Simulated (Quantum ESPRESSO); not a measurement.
# Bands by layer and vacuum level of monolayer T-HfS2, strain +3 %, part 3 of 3

Wanted: the bands by layer, the work function or ionisation potential, and valence spectra of monolayer T-HfS2, strain +3 %. Spin–orbit coupling is left out of the bands unless a step names it.

Quantum ESPRESSO 7.5; DFT, PBEsol, plane waves, ultrasoft GBRV pseudopotentials, scalar-relativistic.

So far, gap on the k-mesh (eV): step 2 (relaxation) 1.64; step 3 (self-consistent run) 1.64.

## Step 5: Bands by layer

The bands are solved at chosen points on the fixed potential, and their plane-wave coefficients give each state's share by layer.

bands.in

```
&control
  calculation = 'bands'
  prefix = 'pes'
  outdir = './tmp'
  pseudo_dir = './pp'
  verbosity = 'high'
/
&system
  ibrav = 0
  nat = 3
  ntyp = 2
  ecutwfc = 40.0
  ecutrho = 200.0
  occupations = 'smearing'
  nbnd = 20
  smearing = 'fd'
  degauss = 0.00147
/
&electrons
  conv_thr = 1.8e-08
  mixing_beta = 0.3
  electron_maxstep = 120
  mixing_mode = 'local-TF'
  diago_full_acc = .true.
/
ATOMIC_SPECIES
S 32.0600 s_pbesol_v1.4.uspp.F.UPF
Hf 178.4900 hf_pbesol_v1.uspp.F.UPF
CELL_PARAMETERS angstrom
 3.748854330 0.000000000 0.000000000
 -1.874427170 3.246601570 0.000000000
 0.000000000 0.000000000 17.858807260
ATOMIC_POSITIONS crystal
S 0.333333330 0.666666670 0.576521070
Hf 0.000000000 0.000000000 0.500000000
S 0.666666670 0.333333330 0.423478930
K_POINTS crystal
48
 0.33333333 0.33333333 0.00000000 1
 0.31666667 0.31666667 0.00000000 1
 0.30000000 0.30000000 0.00000000 1
 0.28333333 0.28333333 0.00000000 1
 0.26666667 0.26666667 0.00000000 1
 0.25000000 0.25000000 0.00000000 1
 ! [... 40 more points ...]
 0.36666667 0.26666667 0.00000000 1
 0.35000000 0.30000000 0.00000000 1
```

Run with:

```bash
> OMP_NUM_THREADS=1 mpirun -n 4 pw.x -nk 4 -in bands.in > bands.out
```

The program printed:

```text
[banner, memory and clock lines left out]
Program PWSCF v.7.5 starts

          URL

     Atomic positions and unit cell read from directory:
     ./tmp/pes.save/

     Message from routine setup:
     using ibrav=0 with symmetry is DISCOURAGED, use correct ibrav instead

     G-vector sticks info

     bravais-lattice index     =            0
     lattice parameter (alat)  =       7.0843  a.u.
     unit-cell volume          =    1466.8193 (a.u.)^3
     number of atoms/cell      =            3
     number of atomic types    =            2
     number of electrons       =        24.00
     number of Kohn-Sham states=           20
     kinetic-energy cutoff     =      40.0000  Ry
     charge density cutoff     =     200.0000  Ry
     Exchange-correlation= SLA  PW   PSX  PSC
                           (   1   4  10   8   0   0   0)

     celldm(1)=   7.084308  celldm(2)=   0.000000  celldm(3)=   0.000000
     celldm(4)=   0.000000  celldm(5)=   0.000000  celldm(6)=   0.000000

     crystal axes: (cart. coord. in units of alat)
               a(1) = (   1.000000   0.000000   0.000000 )
               a(2) = (  -0.500000   0.866025   0.000000 )
               a(3) = (   0.000000   0.000000   4.763804 )

     reciprocal axes: (cart. coord. in units 2 pi/alat)
               b(1) = (  1.000000  0.577351 -0.000000 )
               b(2) = (  0.000000  1.154701  0.000000 )
               b(3) = (  0.000000 -0.000000  0.209916 )

     PseudoPot. # 1 for S  read from file:
     ./pp/s_pbesol_v1.4.uspp.F.UPF
     Pseudo is Ultrasoft + core correction, Zval =  6.0
     Generated by new atomic code, or converted to UPF format
     Using radial grid of  907 points,  6 beta functions with:
                l(1) =   0
                l(2) =   0
                l(3) =   1
                l(4) =   1
                l(5) =   2
                l(6) =   2
     Q(r) pseudized with  8 coefficients,  rinner =    1.300   1.300   1.300
                                                       1.300   1.300

     PseudoPot. # 2 for Hf read from file:
     ./pp/hf_pbesol_v1.uspp.F.UPF
     Pseudo is Ultrasoft + core correction, Zval = 12.0
     Generated by new atomic code, or converted to UPF format
     Using radial grid of  921 points,  8 beta functions with:
                l(1) =   0
                l(2) =   0
                l(3) =   0
                l(4) =   1
                l(5) =   1
                l(6) =   2
                l(7) =   2
                l(8) =   3
     Q(r) pseudized with  6 coefficients,  rinner =    1.200   1.200   1.200
                                                       1.200   1.200   1.200
                                                       1.200

     atomic species   valence    mass     pseudopotential
     S                 6.00    32.06000     S ( 1.00)
     Hf               12.00   178.49000     Hf( 1.00)

     12 Sym. Ops., with inversion, found

                                    s                        frac. trans.

      isym =  1     identity

 cryst.   s( 1) = (     1          0          0      )
                  (     0          1          0      )
                  (     0          0          1      )

 cart.    s( 1) = (  1.0000000  0.0000000  0.0000000 )
                  (  0.0000000  1.0000000  0.0000000 )
                  (  0.0000000  0.0000000  1.0000000 )

      isym =  2     180 deg rotation - cart. axis [1,0,0]

 cryst.   s( 2) = (     1          0          0      )
                  (    -1         -1          0      )
                  (     0          0         -1      )

 cart.    s( 2) = (  1.0000000  0.0000000  0.0000000 )
                  (  0.0000000 -1.0000000  0.0000000 )
                  (  0.0000000  0.0000000 -1.0000000 )

      isym =  3     120 deg rotation - cryst. axis [0,0,1]

 cryst.   s( 3) = (     0          1          0      )
                  (    -1         -1          0      )
                  (     0          0          1      )

 cart.    s( 3) = ( -0.5000000 -0.8660258  0.0000000 )
[...]
isym =  4     120 deg rotation - cryst. axis [0,0,-1]

 cryst.   s( 4) = (    -1         -1          0      )
[...]
cart.    s( 4) = ( -0.5000000  0.8660258  0.0000000 )
[...]
isym =  5     180 deg rotation - cryst. axis [0,1,0]

 cryst.   s( 5) = (    -1         -1          0      )
[...]
cart.    s( 5) = ( -0.5000000 -0.8660258  0.0000000 )
[...]
isym =  6     180 deg rotation - cryst. axis [1,1,0]

 cryst.   s( 6) = (     0          1          0      )
[...]
cart.    s( 6) = ( -0.5000000  0.8660258  0.0000000 )
[...]
isym =  7     inversion

 cryst.   s( 7) = (    -1          0          0      )
[...]
cart.    s( 7) = ( -1.0000000 -0.0000000  0.0000000 )
[...]
isym =  8     inv. 180 deg rotation - cart. axis [1,0,0]

 cryst.   s( 8) = (    -1          0          0      )
[...]
cart.    s( 8) = ( -1.0000000 -0.0000000  0.0000000 )
[...]
isym =  9     inv. 120 deg rotation - cryst. axis [0,0,1]

 cryst.   s( 9) = (     0         -1          0      )
[...]
cart.    s( 9) = (  0.5000000  0.8660258  0.0000000 )
[...]
3        S      tau(   3) = (  0.6666667  0.3333333  0.4234789  )

     number of k points=    48  Fermi-Dirac smearing, width (Ry)=  0.0015
                       cart. coord. in units 2pi/alat
        k(    1) = (   0.3333333   0.5773505   0.0000000), wk =   0.0416667
        k(    2) = (   0.3166667   0.5484830   0.0000000), wk =   0.0416667
        k(    3) = (   0.3000000   0.5196155   0.0000000), wk =   0.0416667
        k(    4) = (   0.2833333   0.4907480   0.0000000), wk =   0.0416667
        k(    5) = (   0.2666667   0.4618804   0.0000000), wk =   0.0416667
        k(    6) = (   0.2500000   0.4330129   0.0000000), wk =   0.0416667
        k(    7) = (   0.2333333   0.4041454   0.0000000), wk =   0.0416667
        k(    8) = (   0.2166667   0.3752779   0.0000000), wk =   0.0416667
        k(    9) = (   0.2000000   0.3464103   0.0000000), wk =   0.0416667
        k(   10) = (   0.1833333   0.3175428   0.0000000), wk =   0.0416667
[...]
cryst. coord.
[...]
k(   44) = (   0.4166667   0.1666667   0.0000000), wk =   0.0416667
        k(   45) = (   0.4000000   0.2000000   0.0000000), wk =   0.0416667
        k(   46) = (   0.3833333   0.2333333   0.0000000), wk =   0.0416667
        k(   47) = (   0.3666667   0.2666667   0.0000000), wk =   0.0416667
        k(   48) = (   0.3500000   0.3000000   0.0000000), wk =   0.0416667

     Dense  grid:    69907 G-vectors     FFT dimensions: (  32,  32, 160)

     Smooth grid:    50205 G-vectors     FFT dimensions: (  30,  30, 135)

     Dynamical RAM for                 wfc:       1.91 MB

     Dynamical RAM for     wfc (w. buffer):       1.91 MB

     Dynamical RAM for           str. fact:       2.13 MB

     Dynamical RAM for           local pot:       0.00 MB

     Dynamical RAM for          nlocal pot:       5.93 MB

     Dynamical RAM for                qrad:       5.45 MB

     Dynamical RAM for          rho,v,vnew:       6.95 MB

     Dynamical RAM for           G-vectors:       4.38 MB

     Dynamical RAM for          h,s,v(r/c):       0.07 MB

     Dynamical RAM for          <psi|beta>:       0.02 MB

     Dynamical RAM for                 psi:       3.82 MB

     Dynamical RAM for                hpsi:       3.82 MB

     Dynamical RAM for                spsi:       3.82 MB

     Dynamical RAM for      wfcinit/wfcrot:       3.83 MB

     Dynamical RAM for           addusdens:     102.13 MB

     Check: negative core charge=   -0.000014

     The potential is recalculated from file :
     ./tmp/pes.save/charge-density

     negative rho (up, down):  1.086E-01 0.000E+00
     Starting wfcs are   21 randomized atomic wfcs

     Band Structure Calculation
     Davidson diagonalization with overlap

     Computing kpt #:     1  of    12 on this pool

     Computing kpt #:     2  of    12 on this pool

     Computing kpt #:     3  of    12 on this pool

     Computing kpt #:     4  of    12 on this pool

     Computing kpt #:     5  of    12 on this pool

     Computing kpt #:     6  of    12 on this pool

     Computing kpt #:     7  of    12 on this pool

     Computing kpt #:     8  of    12 on this pool

     Computing kpt #:     9  of    12 on this pool

     Computing kpt #:    10  of    12 on this pool

     Computing kpt #:    11  of    12 on this pool

     Computing kpt #:    12  of    12 on this pool

     ethr =  7.50E-11,  avg # of iterations = 67.3

     End of band structure calculation

          k = 0.3333 0.5774 0.0000 (  6297 PWs)   bands (ev):

   -64.3004 -32.9480 -32.9480 -32.9288 -13.5892 -13.5892  -6.0315  -5.6289
    -5.6289  -3.9164  -3.9164  -3.8932   0.1610   1.2892   1.2892   3.4954
     3.4954   5.6893   6.5184   6.7028

          k = 0.3167 0.5485 0.0000 (  6287 PWs)   bands (ev):

   -64.3004 -32.9548 -32.9404 -32.9289 -13.6036 -13.5808  -6.0783  -5.6341
    -5.5534  -4.0028  -3.9377  -3.7888   0.1650   1.2338   1.3260   3.3527
     3.6633   5.6761   6.3156   6.6483

          k = 0.3000 0.5196 0.0000 (  6283 PWs)   bands (ev):

   -64.3004 -32.9601 -32.9330 -32.9289 -13.6155 -13.5882  -6.1521  -5.6327
    -5.4136  -4.0895  -3.9798  -3.6660   0.1804   1.1652   1.3375   3.2339
     3.8486   5.6487   6.0475   6.5042

          k = 0.2833 0.4907 0.0000 (  6301 PWs)   bands (ev):

   -64.3005 -32.9637 -32.9306 -32.9242 -13.6244 -13.6133  -6.2022  -5.6279
    -5.2631  -4.1584  -4.0429  -3.5365   0.2054   1.0861   1.3290   3.1381
     4.0244   5.6170   5.7924   6.2890

          k = 0.2667 0.4619 0.0000 (  6291 PWs)   bands (ev):

   -64.3007 -32.9652 -32.9313 -32.9167 -13.6571 -13.6298  -6.2151  -5.6231
    -5.1206  -4.2024  -4.1243  -3.4011   0.2301   0.9991   1.3186   3.0561
     4.1491   5.5748   5.5797   6.0265

          k = 0.2500 0.4330 0.0000 (  6259 PWs)   bands (ev):

[...]
4.1668   5.4430   5.4788   5.7929

          k = 0.2333 0.4041 0.0000 (  6263 PWs)   bands (ev):

[...]
4.0509   5.2649   5.3734   5.6791

          k = 0.2167 0.3753 0.0000 (  6259 PWs)   bands (ev):

[...]
3.8391   4.9956   5.2932   5.6355

          k = 0.2000 0.3464 0.0000 (  6271 PWs)   bands (ev):

[...]
3.5846   4.7252   5.1475   5.5879

          k = 0.1833 0.3175 0.0000 (  6269 PWs)   bands (ev):

[...]
3.3247   4.4676   4.9508   5.4245

[...]
k = 0.4167 0.4330 0.0000 (  6289 PWs)   bands (ev):

[...]
4.2184   5.1054   5.1128   6.6165

          k = 0.4000 0.4619 0.0000 (  6285 PWs)   bands (ev):

[...]
4.1099   5.2823   5.3901   6.6220

          k = 0.3833 0.4907 0.0000 (  6297 PWs)   bands (ev):

[...]
-5.1632  -4.2147  -3.9416  -3.6137   0.1065   1.1399   1.3637   3.2416
     3.9737   5.4525   5.6887   6.6253

          k = 0.3667 0.5196 0.0000 (  6299 PWs)   bands (ev):

   -64.3004 -32.9623 -32.9312 -32.9291 -13.6420 -13.5554  -6.2201  -5.5891
    -5.3839  -4.1176  -3.9239  -3.7034   0.1495   1.1784   1.3529   3.2763
     3.8183   5.5896   5.9952   6.6445

          k = 0.3500 0.5485 0.0000 (  6299 PWs)   bands (ev):

   -64.3004 -32.9553 -32.9400 -32.9289 -13.6107 -13.5729  -6.0918  -5.6145
    -5.5590  -4.0152  -3.9134  -3.8018   0.1611   1.2345   1.3290   3.3626
     3.6546   5.6678   6.2986   6.6831

     XML data file, pseudopotentials, collected wavefunctions

                                        0.00s GPU  (     891 calls)
```

Run time: 26 s. Hardware: 4 MPI ranks of Arm Neoverse V2, shared host; 1.7 min of CPU time.

A(k,E), total over k along the path and E. Zero: valence-band maximum.

Ten even steps from '0' (0.02 eV⁻¹) to '9' (2.62 eV⁻¹), each cell a mean:
```
112344686676556644421000000111
110111221111111122111110000011
554444443110001124456776655555
556642223443224445543333345555
344556665334443442100000011333
221122346788787643211111134322
000000000112322122334444320000
000000000001110000000000000000
000000011112221111000000000000
000013444579998654421100000000
112443225675457655455544432111
986323444411111332344567776789
678887553111111134445666788776
123566655445554456777667655521
787556788766666777655443445687
765565433444444444442110111357
112110000001110000013432234321
000000000000000000000122211000
000000000000000000000000000000
000000000000000000000000000000
000000000000000000000000000000
000000000000000000000000000000
```
Columns: k along the path (Å⁻¹) from 0 to 2.64; rows upwards: E (eV) from -7.31 to 5.35.

A(k,E), top over k along the path and E. Zero: valence-band maximum.

Ten even steps from '0' (0.01 eV⁻¹) to '9' (0.95 eV⁻¹), each cell a mean:
```
001123454454445433210000000000
000000111100000111100000000000
211011122100000112222110111112
122221111232123322211000001111
112233332112222221000000000111
000011122333233221100000022110
000000000001110011222222210000
000000000000000000000000000000
000000001012221110000000000000
000012344579998644321000000000
112442124674446654445544322111
875323444310001332234566666678
567776543100000134334555577665
123455543333333334665556545421
665444665544344455544433344566
654444322333333333332100011246
111110000000000000012322223321
000000000000000000000012210000
000000000000000000000000000000
000000000000000000000000000000
000000000000000000000000000000
000000000000000000000000000000
```
Columns: k along the path (Å⁻¹) from 0 to 2.64; rows upwards: E (eV) from -7.31 to 5.35.

A(k,E), middle over k along the path and E. Zero: valence-band maximum.

Ten even steps from '0' (0.01 eV⁻¹) to '9' (1.31 eV⁻¹), each cell a mean:
```
011223454321112333320000000010
111111111000000011111111111111
665555432100000012458999987666
567642112221111234554445566665
334455554322222442100000011233
221112335677777532111000123222
000000000112321112222222210000
000000000000000000000000000000
000000000000000000000000000000
000000111122122211100000000000
000110001111111111112211111000
332101111100000010111222222333
233332211000000011112333333322
011223322333333333333222222210
333223455444444444322111111233
322222222333333322321000000123
000000000000000000001211112110
000000000000000000000011100000
000000000000000000000000000000
000000000000000000000000000000
000000000000000000000000000000
000000000000000000000000000000
```
Columns: k along the path (Å⁻¹) from 0 to 2.64; rows upwards: E (eV) from -7.31 to 5.35.

Peaks of A(k,E) at the labelled points: for each region the eleven nearest the zero at most, each over 6 % of that point's highest, and the highest may be left out; weight and spread sum the levels within three half widths or 0.3 eV, so near peaks share levels. Peaks of the spectral function, the first 40 of 55 rows:

```
point  weight on  E (eV)  A (1/eV)  weight near the peak  rms spread of levels (eV)
    K      total   -3.57     2.323                     3                       0.19
    K      total   -3.23      3.57                     3                       0.19
    K      total   -1.49     4.823                     3                      0.011
    K      total    2.57     1.716                     1                          0
    K      total    3.71     3.263                     2                          0
    K        top   -3.57     0.717                  0.91                      0.191
    K        top   -3.23     1.069                  0.91                      0.191
    K        top   -1.49     1.581                 0.986                      0.011
    K        top    2.57     0.252                 0.146                          0
    K        top    3.71     0.435                 0.264                          0
    K     middle   -3.23     0.765                 0.626                      0.186
    K     middle   -1.51     1.012                 0.627                      0.007
    K     middle    2.57     0.858                   0.5                          0
    K     middle    3.71     1.847                  1.14                          0
    Γ      total   -3.63     1.763                     1                          0
    Γ      total   -2.73     3.297                     2                          0
    Γ      total   -0.51     2.078                     3                      0.245
    Γ      total   -0.01     3.457                     3                      0.245
    Γ      total    2.07     3.319                     2                          0
    Γ      total    3.01     1.792                     1                          0
    Γ      total    5.23     2.076                     2                       0.31
    Γ        top   -3.63     0.468                 0.268                          0
    Γ        top   -2.73     0.767                 0.461                          0
    Γ        top   -0.49     0.654                 1.083                      0.231
    Γ        top   -0.01     1.325                 1.083                      0.231
    Γ        top    2.07     0.422                 0.239                          0
    Γ        top    3.01     0.496                  0.29                          0
    Γ        top    5.21     0.582                 0.294                          0
    Γ     middle   -3.63     0.641                 0.368                          0
    Γ     middle   -2.73     1.108                 0.675                          0
    Γ     middle   -0.51     0.373                 0.331                      0.253
    Γ     middle   -0.01     0.272                 0.331                      0.253
    Γ     middle    2.07     1.652                 1.023                          0
    Γ     middle    3.01     0.389                 0.193                          0
    M      total   -4.49     1.647                     1                          0
    M      total   -2.73     2.011                     2                      0.226
    M      total   -2.29     2.246                     3                      0.356
    M      total   -1.89     2.165                     2                       0.21
    M      total   -1.05     2.948                     2                      0.076
    M      total    1.63     1.651                     1                          0
```

States with weight above 0.08 nearest the zero at K of the zone, within the window kept, -4.5 to 5.4 eV (levels that the program groups as degenerate share a row):

| E (eV) | weight, total | weight, top | weight, middle |
| --- | --- | --- | --- |
| -3.62 | 1.00 | 0.32 | 0.20 |
| -3.21 | 2.00 | 0.59 | 0.43 |
| -1.50 | 2.00 | 0.58 | 0.56 |
| -1.48 | 1.00 | 0.41 | 0.07 |
| 2.58 | 1.00 | 0.15 | 0.50 |
| 3.70 | 2.00 | 0.26 | 1.14 |

States with weight above 0.08 nearest the zero at Γ of the zone, within the window kept, -4.5 to 5.4 eV (levels that the program groups as degenerate share a row):

```csv
E (eV),"weight, total","weight, top","weight, middle"
-3.62,1.00,0.27,0.37
-2.72,2.00,0.46,0.68
-0.52,1.00,0.30,0.20
0.00,2.00,0.79,0.13
2.07,2.00,0.24,1.02
3.02,1.00,0.29,0.19
5.21,1.00,0.29,0.07
```

States with weight above 0.08 nearest the zero at M of the zone, within the window kept, -4.5 to 5.4 eV (levels that the program groups as degenerate share a row):

| E (eV) | weight, total | weight, top | weight, middle |
| --- | --- | --- | --- |
| -4.50 | 1.00 | 0.28 | 0.26 |
| -2.75 | 1.00 | 0.34 | 0.17 |
| -2.29 | 1.00 | 0.30 | 0.18 |
| -1.87 | 1.00 | 0.29 | 0.29 |
| -1.11 | 1.00 | 0.35 | 0.14 |
| -0.96 | 1.00 | 0.33 | 0.20 |
| 1.64 | 1.00 | 0.24 | 0.30 |
| 3.70 | 1.00 | 0.07 | 0.67 |
| 3.85 | 1.00 | 0.04 | 0.79 |

## Step 6: What came out

| Item | Value |
| --- | --- |
| ionisation potential | 6.62 eV |
| electron affinity (Kohn–Sham) | 4.98 eV |

**Reading.** The valence top of monolayer T-HfS2, strain +3 % lies 6.62 eV below the vacuum and the lowest empty level 4.98 eV. The gap on the path is indirect, from Γ to M. The structure comes from a computed Materials Project entry, not from a measurement. The strain counts from the parent's lattice, not from this functional's own. Spin–orbit coupling is left out, which matters for the heavy atoms here. The affinity uses the Kohn–Sham gap, which is too small, so the true affinity is lower and the true ionisation potential usually higher.

[Logs are printed without paths, hosts, clocks, repeated set-up lines and the standing remarks that a program may print on its own settings, such as how far it seeks lower states.]

[Hosts, paths, dates, database ids (printed as entryN), source tags and the programs' standing remarks are cut or masked in the printed files.]

[Maps of the electrostatic potential energy from the unnamed code leave out the sawtooth potential of an applied field or a dipole correction, so their vacuum need not be flat; work functions include it.]
